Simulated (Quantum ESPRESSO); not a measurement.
## NaNiO2 with spin–orbit coupling along several axes

Wanted: the anisotropy energy of NaNiO2 and its cost.

Program: Quantum ESPRESSO 7.5. Level of theory: PBE; plane waves with PseudoDojo 0.4.1 SR PBE standard potentials, then spin–orbit coupling on the fully relativistic files of the same set. Results are calculated unless marked as measured.

### Step 1. The structure

The structure is monoclinic, space group C2/m (No. 12). Conventional cell: a = 5.330 Å, b = 2.860 Å, c = 5.590 Å, α = 90.00°, β = 110.50°, γ = 90.00°. Na has 6 O at 2.29 to 2.34 Å nearest. Nearest to Ni lie 6 O at 1.95 to 2.17 Å. Nearest to O lie 3 Ni at 1.95 to 2.17 Å and 3 Na at 2.29 to 2.34 Å. Farther neighbours and most contacts between anions are not listed.

As a file:

```cif
data_structure
_symmetry_space_group_name_H-M 'P 1'
_symmetry_Int_Tables_number 1
_cell_length_a 3.0244
_cell_length_b 3.0244
_cell_length_c 5.5900
_cell_angle_alpha 107.974
_cell_angle_beta 107.974
_cell_angle_gamma 56.435
_cell_volume 39.91
loop_
_atom_site_label
_atom_site_type_symbol
_atom_site_fract_x
_atom_site_fract_y
_atom_site_fract_z
_atom_site_occupancy
Na1 Na 0.50000 0.50000 0.50000 1
Ni2 Ni 0.00000 0.00000 0.00000 1
O3 O 0.27800 0.27800 0.79500 1
O4 O 0.72200 0.72200 0.20500 1
```

The cell comes from the Crystallography Open Database.

### Step 2. Collinear run on scalar-relativistic files

pw.in

```
&CONTROL
  calculation = 'scf'
  prefix = 'pwscf'
  outdir = './tmp'
  pseudo_dir = './pseudo'
  disk_io = 'low'
/
&SYSTEM
  ibrav = 0
  celldm(1) = 8
  nat = 4
  ntyp = 3
  ecutwfc = 98
  nbnd = 29
  occupations = 'smearing'
  smearing = 'fd'
  degauss = 0.00734986
  nspin = 2
  starting_magnetization(1) = 0
  starting_magnetization(2) = 0.1111
  starting_magnetization(3) = 0
/
&ELECTRONS
  conv_thr = 8d-11
  electron_maxstep = 150
  mixing_beta = 0.3
/
ATOMIC_SPECIES
Na     22.9898 Na.upf
Ni     58.6934 Ni.upf
O      15.9990 O.upf
CELL_PARAMETERS alat
   0.6295150152660   -0.3377885447769    0.0000000000000
   0.6295150152660    0.3377885447769    0.0000000000000
  -0.4624299811257    0.0000000000000    1.2368251669807
ATOMIC_POSITIONS crystal
Na      0.5000000000    0.5000000000    0.5000000000
Ni      0.0000000000    0.0000000000    0.0000000000
O       0.2780000000    0.2780000000    0.7950000000
O       0.7220000000    0.7220000000    0.2050000000
K_POINTS automatic
8 8 4 0 0 0
```

On the command line:

```
$ OMP_NUM_THREADS=1 mpirun -n 4 pw.x -nk 4 -in pw.in > pw.out
```

Log:

```text
Program PWSCF v.7.5 starts

     Message from routine setup:
     using ibrav=0 with symmetry is DISCOURAGED, use correct ibrav instead

     K-points division:     npool     =       4
     Subspace diagonalization in iterative solution of the eigenvalue problem:

     G-vector sticks info
     --------------------
     sticks:   dense  smooth     PW     G-vecs:    dense   smooth      PW
     Sum         847     847    257                35265    35265    5995

     Using Slab Decomposition

     bravais-lattice index     =            0
     lattice parameter (alat)  =       8.0000  a.u.
     unit-cell volume          =     269.3142 (a.u.)^3
     number of atoms/cell      =            4
     number of atomic types    =            3
     number of electrons       =        39.00
     number of Kohn-Sham states=           29
     kinetic-energy cutoff     =      98.0000  Ry
     charge density cutoff     =     392.0000  Ry
     scf convergence threshold =      8.0E-11
     mixing beta               =       0.3000
     number of iterations used =            8  plain     mixing
     Exchange-correlation= PBE
                           (   1   4   3   4   0   0   0)

     celldm(1)=   8.000000  celldm(2)=   0.000000  celldm(3)=   0.000000
     celldm(4)=   0.000000  celldm(5)=   0.000000  celldm(6)=   0.000000

     crystal axes: (cart. coord. in units of alat)
               a(1) = (   0.629515  -0.337789   0.000000 )
               a(2) = (   0.629515   0.337789   0.000000 )
               a(3) = (  -0.462430   0.000000   1.236825 )

     reciprocal axes: (cart. coord. in units 2 pi/alat)
               b(1) = (  0.794262 -1.480216  0.296962 )
               b(2) = (  0.794262  1.480216  0.296962 )
               b(3) = ( -0.000000  0.000000  0.808522 )

     PseudoPot. # 1 for Na read from file:
     Na.upf
     Pseudo is Norm-conserving, Zval =  9.0
     Generated using ONCVPSP code by D. R. Hamann
     Using radial grid of 1992 points,  4 beta functions with:
                l(1) =   0
                l(2) =   0
                l(3) =   1
                l(4) =   1

     PseudoPot. # 2 for Ni read from file:
     Ni.upf
     Pseudo is Norm-conserving + core correction, Zval = 18.0
     Generated using ONCVPSP code by D. R. Hamann
     Using radial grid of 1372 points,  6 beta functions with:
                l(1) =   0
                l(2) =   0
                l(3) =   1
                l(4) =   1
                l(5) =   2
                l(6) =   2

     PseudoPot. # 3 for O  read from file:
     O.upf
     Pseudo is Norm-conserving + core correction, Zval =  6.0
     Generated using ONCVPSP code by D. R. Hamann
     Using radial grid of  936 points,  5 beta functions with:
                l(1) =   0
                l(2) =   0
                l(3) =   1
                l(4) =   1
                l(5) =   2

     atomic species   valence    mass     pseudopotential
     Na                9.00    22.98980     Na( 1.00)
     Ni               18.00    58.69340     Ni( 1.00)
     O                 6.00    15.99900     O ( 1.00)

     Starting magnetic structure
     atomic species   magnetization
     Na              0.000
     Ni              0.111
     O               0.000

      4 Sym. Ops., with inversion, found

   Cartesian axes

     site n.     atom                  positions (alat units)
         1        Na     tau(   1) = (   0.3983000   0.0000000   0.6184126  )
         2        Ni     tau(   2) = (   0.0000000   0.0000000   0.0000000  )
         3        O      tau(   3) = (  -0.0176215  -0.0000000   0.9832760  )
         4        O      tau(   4) = (   0.8142215  -0.0000000   0.2535492  )

     number of k points=    78  Fermi-Dirac smearing, width (Ry)=  0.0073
                       cart. coord. in units 2pi/alat
        k(    1) = (   0.0000000   0.0000000   0.0000000), wk =   0.0039062
        k(    2) = (   0.0000000   0.0000000   0.2021304), wk =   0.0078125
        k(    3) = (   0.0000000   0.0000000  -0.4042609), wk =   0.0039062
        k(    4) = (   0.0992828   0.1850270   0.0371203), wk =   0.0156250
        k(    5) = (   0.0992828   0.1850270   0.2392507), wk =   0.0156250
        [... 73 further k-points ...]

     Dense  grid:    35265 G-vectors     FFT dimensions: (  40,  40,  72)

     Generating pointlists ...
     new r_m :   0.2232 (alat units)  1.7858 (a.u.) for type    1
     new r_m :   0.1902 (alat units)  1.5212 (a.u.) for type    2
     new r_m :   0.1902 (alat units)  1.5212 (a.u.) for type    3

     Initial potential from superposition of free atoms

     starting charge      38.9935, renormalised to      39.0000
     Starting wfcs are   23 randomized atomic wfcs +    6 random wfcs

     Self-consistent Calculation

     iteration #  1     ecut=    98.00 Ry     beta= 0.30
     Davidson diagonalization with overlap
     ethr =  1.00E-02,  avg # of iterations =  4.3

     total energy              =    -492.87930118 Ry
     estimated scf accuracy    <       0.99993711 Ry

     total magnetization       =     2.17 Bohr mag/cell
     absolute magnetization    =     2.17 Bohr mag/cell

     iteration #  2     ecut=    98.00 Ry     beta= 0.30
     Davidson diagonalization with overlap
     ethr =  2.56E-03,  avg # of iterations =  2.0

     total energy              =    -493.01648742 Ry
     estimated scf accuracy    <       1.14846061 Ry

     total magnetization       =     0.92 Bohr mag/cell
     absolute magnetization    =     0.95 Bohr mag/cell

     iteration #  3     ecut=    98.00 Ry     beta= 0.30
     Davidson diagonalization with overlap
     ethr =  2.56E-03,  avg # of iterations =  1.0

     total energy              =    -493.15177694 Ry
     estimated scf accuracy    <       0.07170022 Ry

     total magnetization       =     1.10 Bohr mag/cell
     absolute magnetization    =     1.15 Bohr mag/cell

     [... further iterations left out ...]

     iteration # 15     ecut=    98.00 Ry     beta= 0.30
     Davidson diagonalization with overlap
     ethr =  5.50E-12,  avg # of iterations =  2.0

     total energy              =    -493.16211467 Ry
     estimated scf accuracy    <          5.7E-10 Ry

     total magnetization       =     1.00 Bohr mag/cell
     absolute magnetization    =     1.03 Bohr mag/cell

     iteration # 16     ecut=    98.00 Ry     beta= 0.30
     Davidson diagonalization with overlap
     ethr =  1.46E-12,  avg # of iterations =  2.0

     total energy              =    -493.16211467 Ry
     estimated scf accuracy    <          2.4E-10 Ry

     total magnetization       =     1.00 Bohr mag/cell
     absolute magnetization    =     1.03 Bohr mag/cell

     iteration # 17     ecut=    98.00 Ry     beta= 0.30
     Davidson diagonalization with overlap
     ethr =  6.14E-13,  avg # of iterations =  2.0

     total energy              =    -493.16211467 Ry
     estimated scf accuracy    <          9.6E-11 Ry

     total magnetization       =     1.00 Bohr mag/cell
     absolute magnetization    =     1.03 Bohr mag/cell

     iteration # 18     ecut=    98.00 Ry     beta= 0.30
     Davidson diagonalization with overlap
     ethr =  2.46E-13,  avg # of iterations =  2.0

     Magnetic moment per site  (integrated on atomic sphere of radius R)
     atom   1 (R=0.223)  charge=  7.9742  magn=  0.0040
     atom   2 (R=0.190)  charge= 15.2913  magn=  0.7486
     atom   3 (R=0.190)  charge=  5.3209  magn=  0.1030
     atom   4 (R=0.190)  charge=  5.3209  magn=  0.1030

     End of self-consistent calculation

     Number of k-points >= 100: set verbosity='high' to print the bands.

     the Fermi energy is     9.6306 ev

!    total energy              =    -493.16211467 Ry
     estimated scf accuracy    <          1.0E-11 Ry
     smearing contrib. (-TS)   =      -0.00292122 Ry
     internal energy E=F+TS    =    -493.15919345 Ry

     The total energy is F=E-TS. E is the sum of the following terms:
     one-electron contribution =    -307.83371243 Ry
     hartree contribution      =     172.83181823 Ry
     xc contribution           =     -73.28970201 Ry
     ewald contribution        =    -284.86759724 Ry

     total magnetization       =     1.00 Bohr mag/cell
     absolute magnetization    =     1.03 Bohr mag/cell

     convergence has been achieved in  18 iterations

=------------------------------------------------------------------------------=
   JOB DONE.
=------------------------------------------------------------------------------=
```

It took 2.5 min on 4 MPI ranks of Arm Neoverse V1, shared host; peak memory 0.64 GiB.

Spin moment in the atom's sphere by atom:

```tsv
atom	spin moment in the atom's sphere (μB)
Na1	0.004
Ni2	0.749
O3	0.103
O4	0.103
```

This step gave:

```
smearing term TS       : 0.03975 eV
magnetization          : 1.001 μB
absolute magnetization : 1.035 μB
final state            : ferromagnetic
```

### Step 3. One pass along [001] on 10×10×5

Each pass runs in a folder of its own that holds a copy of a collinear save from that input. The collinear spin density is turned to the axis, and its potential is diagonalised once with spin–orbit coupling on fully relativistic PseudoDojo files; the sums over occupied states, with the smearing term, are then compared.

pass.in

```
&CONTROL
  calculation = 'nscf'
  prefix = 'pwscf'
  outdir = './tmp'
  pseudo_dir = './pseudo_fr'
  disk_io = 'nowf'
/
&SYSTEM
  ibrav = 0
  celldm(1) = 8
  nat = 4
  ntyp = 3
  ecutwfc = 98
  nbnd = 56
  occupations = 'smearing'
  smearing = 'fd'
  degauss = 0.00734986
  noncolin = .true.
  lspinorb = .true.
  lforcet = .true.
  starting_magnetization(1) = 0
  angle1(1) = 20.5
  angle2(1) = 180
  starting_magnetization(2) = 0.1111
  angle1(2) = 20.5
  angle2(2) = 180
  starting_magnetization(3) = 0
  angle1(3) = 20.5
  angle2(3) = 180
/
&ELECTRONS
  conv_thr = 8d-11
  electron_maxstep = 150
  mixing_beta = 0.3
  startingpot = 'file'
  startingwfc = 'random'
  diago_thr_init = 1d-09
  diago_full_acc = .true.
/
ATOMIC_SPECIES
Na     22.9898 Na.upf
Ni     58.6934 Ni.upf
O      15.9990 O.upf
CELL_PARAMETERS alat
   0.6295150152660   -0.3377885447769    0.0000000000000
   0.6295150152660    0.3377885447769    0.0000000000000
  -0.4624299811257    0.0000000000000    1.2368251669807
ATOMIC_POSITIONS crystal
Na      0.5000000000    0.5000000000    0.5000000000
Ni      0.0000000000    0.0000000000    0.0000000000
O       0.2780000000    0.2780000000    0.7950000000
O       0.7220000000    0.7220000000    0.2050000000
K_POINTS automatic
10 10 5 0 0 0
```

On the command line:

```
$ OMP_NUM_THREADS=1 mpirun -n 4 pw.x -nk 4 -in pass.in > pass.out
```

Log:

```text
[banner, memory and clock lines left out]
Program PWSCF v.7.5 starts

     Fixed quantization axis for GGA:    -0.350207    0.000000    0.936672
     Message from routine setup:
     using ibrav=0 with symmetry is DISCOURAGED, use correct ibrav instead

     bravais-lattice index     =            0
     lattice parameter (alat)  =       8.0000  a.u.
     unit-cell volume          =     269.3142 (a.u.)^3
     number of atoms/cell      =            4
     number of atomic types    =            3
     number of electrons       =        39.00
     number of Kohn-Sham states=           56
     kinetic-energy cutoff     =      98.0000  Ry
     charge density cutoff     =     392.0000  Ry
     Exchange-correlation= PBE
                           (   1   4   3   4   0   0   0)
     Noncollinear calculation with spin-orbit

     [... lines left out ...]
     PseudoPot. # 1 for Na read from file:
     Na.upf
     Pseudo is Norm-conserving, Zval =  9.0

     PseudoPot. # 2 for Ni read from file:
     Ni.upf
     Pseudo is Norm-conserving + core correction, Zval = 18.0

     PseudoPot. # 3 for O  read from file:
     O.upf
     Pseudo is Norm-conserving + core correction, Zval =  6.0

     atomic species   valence    mass     pseudopotential
     Na                9.00    22.98980     Na( 1.00)
     Ni               18.00    58.69340     Ni( 1.00)
     O                 6.00    15.99900     O ( 1.00)

      4 Sym. Ops., with inversion, found

   Cartesian axes

     site n.     atom                  positions (alat units)
         1        Na     tau(   1) = (   0.3983000   0.0000000   0.6184126  )
         2        Ni     tau(   2) = (   0.0000000   0.0000000   0.0000000  )
         3        O      tau(   3) = (  -0.0176215  -0.0000000   0.9832760  )
         4        O      tau(   4) = (   0.8142215  -0.0000000   0.2535492  )

     number of k points=   141  Fermi-Dirac smearing, width (Ry)=  0.0073

     Number of k-points >= 100: set verbosity='high' to print them.

     Dense  grid:    35265 G-vectors     FFT dimensions: (  40,  40,  72)

     Generating pointlists ...
     new r_m :   0.2232 (alat units)  1.7858 (a.u.) for type    1
     new r_m :   0.1902 (alat units)  1.5212 (a.u.) for type    2
     new r_m :   0.1902 (alat units)  1.5212 (a.u.) for type    3
     Message from routine read_rhog:
     some spin components not found

 -----------
Spin angles Theta, Phi (degree) =  20.5000180.0000
 -----------

     The potential is recalculated from file :
     [... lines left out ...]
     Starting wfcs are random

     Band Structure Calculation
     Davidson diagonalization with overlap

     ethr =  1.00E-09,  avg # of iterations = 32.0

     End of band structure calculation

     Number of k-points >= 100: set verbosity='high' to print the bands.

     the Fermi energy is     9.6560 ev
     (compare with:     9.6306 eV, computed in scf)
```

The job ended after 5.1 min (4 MPI ranks; peak memory 0.45 GiB).

### Step 4. One pass along [100] on 10×10×5

pass.in: that of step 3 with these lines changed.

```diff
@@ -21,10 +21,10 @@
   starting_magnetization(1) = 0
-  angle1(1) = 20.5
-  angle2(1) = 180
+  angle1(1) = 90
+  angle2(1) = 0
   starting_magnetization(2) = 0.1111
-  angle1(2) = 20.5
-  angle2(2) = 180
+  angle1(2) = 90
+  angle2(2) = 0
   starting_magnetization(3) = 0
-  angle1(3) = 20.5
-  angle2(3) = 180
+  angle1(3) = 90
+  angle2(3) = 0
 /
```

Log:

```text
     [... lines left out ...]
Program PWSCF v.7.5 starts
     [... lines left out ...]
     number of atoms/cell      =            4
     [... lines left out ...]
     number of electrons       =        39.00
     number of Kohn-Sham states=           56
     kinetic-energy cutoff     =      98.0000  Ry
     charge density cutoff     =     392.0000  Ry
     [... lines left out ...]
     Noncollinear calculation with spin-orbit
     [... lines left out ...]
      4 Sym. Ops., with inversion, found
     [... lines left out ...]
     number of k points=   141  Fermi-Dirac smearing, width (Ry)=  0.0073
     [... lines left out ...]
Spin angles Theta, Phi (degree) =  90.0000  0.0000
     [... lines left out ...]
     the Fermi energy is     9.6561 ev
     (compare with:     9.6306 eV, computed in scf)
```

The job ended after 5.1 min (4 MPI ranks; peak memory 0.45 GiB).

### Step 5. One pass along [010] on 10×10×5

pass.in: that of step 4 with these lines changed.

```diff
@@ -22,9 +22,9 @@
   angle1(1) = 90
-  angle2(1) = 0
+  angle2(1) = 90
   starting_magnetization(2) = 0.1111
   angle1(2) = 90
-  angle2(2) = 0
+  angle2(2) = 90
   starting_magnetization(3) = 0
   angle1(3) = 90
-  angle2(3) = 0
+  angle2(3) = 90
 /
```

Log:

```text
     [... lines left out ...]
Program PWSCF v.7.5 starts
     [... lines left out ...]
     number of atoms/cell      =            4
     [... lines left out ...]
     number of electrons       =        39.00
     number of Kohn-Sham states=           56
     kinetic-energy cutoff     =      98.0000  Ry
     charge density cutoff     =     392.0000  Ry
     [... lines left out ...]
     Noncollinear calculation with spin-orbit
     [... lines left out ...]
      4 Sym. Ops., with inversion, found
     [... lines left out ...]
     number of k points=   141  Fermi-Dirac smearing, width (Ry)=  0.0073
     [... lines left out ...]
Spin angles Theta, Phi (degree) =  90.0000 90.0000
     [... lines left out ...]
     the Fermi energy is     9.6561 ev
     (compare with:     9.6306 eV, computed in scf)
```

It took 5 min on 4 MPI ranks; peak memory 0.45 GiB.

### Step 6. The smearing term

The sum of energies times occupations is what pw.x prints as eband (for fewer than 100 k points). With Fermi–Dirac smearing the quantity to compare holds −TS as well, computed here from the energies and weights in the run's XML file (meV a cell, from the first axis, mesh 10×10×5):

```tsv
axis	plain sum	−TS	free energy
[001]	0.0000	0.0000	0.0000
[100]	0.1444	-0.0543	0.0901
[010]	-0.4271	0.1259	-0.3012
```

### Step 7. Side by side

A pass yields neither state nor moment: for the force theorem these columns are the collinear run's. Anisotropy, by row:

```tsv
way	mesh	axis	state	energy less the first axis' (meV a primitive cell)	largest spin moment (μB)	CPU time (s)
force theorem	10x10x5	[001]	ferromagnetic	0	0.7486	1226
force theorem	10x10x5	[100]	ferromagnetic	0.09008	0.7486	1216
force theorem	10x10x5	[010]	ferromagnetic	-0.3012	0.7486	1207
```

### Step 8. What came out

```
state                                         : ferromagnetic
largest spin moment                           : 0.749 μB
easy axis of those tried, on this mesh        : [010]
energy along [100] less [001] (force theorem) : 0.0901 meV a primitive cell, 0.36 MJ/m³
```

**Reading.** On 10×10×5, leaving out the smearing term would shift a difference by 0.13 meV, against 0.30 meV for the largest. On this mesh the moments prefer [010] among the axes tried. One mesh cannot show that the size is converged, and with itinerant moments even the sign can change with the mesh. At this low symmetry the easy direction need not be one of these axes. Shape anisotropy is not included. The moments were started parallel in the primitive cell; if the crystal orders otherwise, its anisotropy is another. Energies are free energies at an electronic temperature of 1160 K, which lowers moments and differences where the moments are itinerant. No Hubbard term acts here. In such compounds local and semilocal functionals without one often delocalise the d electrons, and can shrink or lose moments and miss the size, sign and order of the couplings. The smearing term is large for its width, so states at the Fermi level are partly filled: at this level the cell is a metal or has a gap of a few widths at most.

[Logs and program files are shortened in this print: banners, set-up blocks, solver, clock and traceback lines can be left out without a mark of their own.]

[Logs are printed without paths, hosts, clocks, repeated set-up lines and the standing remarks that a program may print on its own settings, such as how far it seeks lower states.]

[Hosts, paths, dates, database ids (printed as entryN), source tags and the programs' standing remarks are cut or masked in the printed files.]

[Where a cell is said to come from a database of computed structures, the database is the Materials Project.]
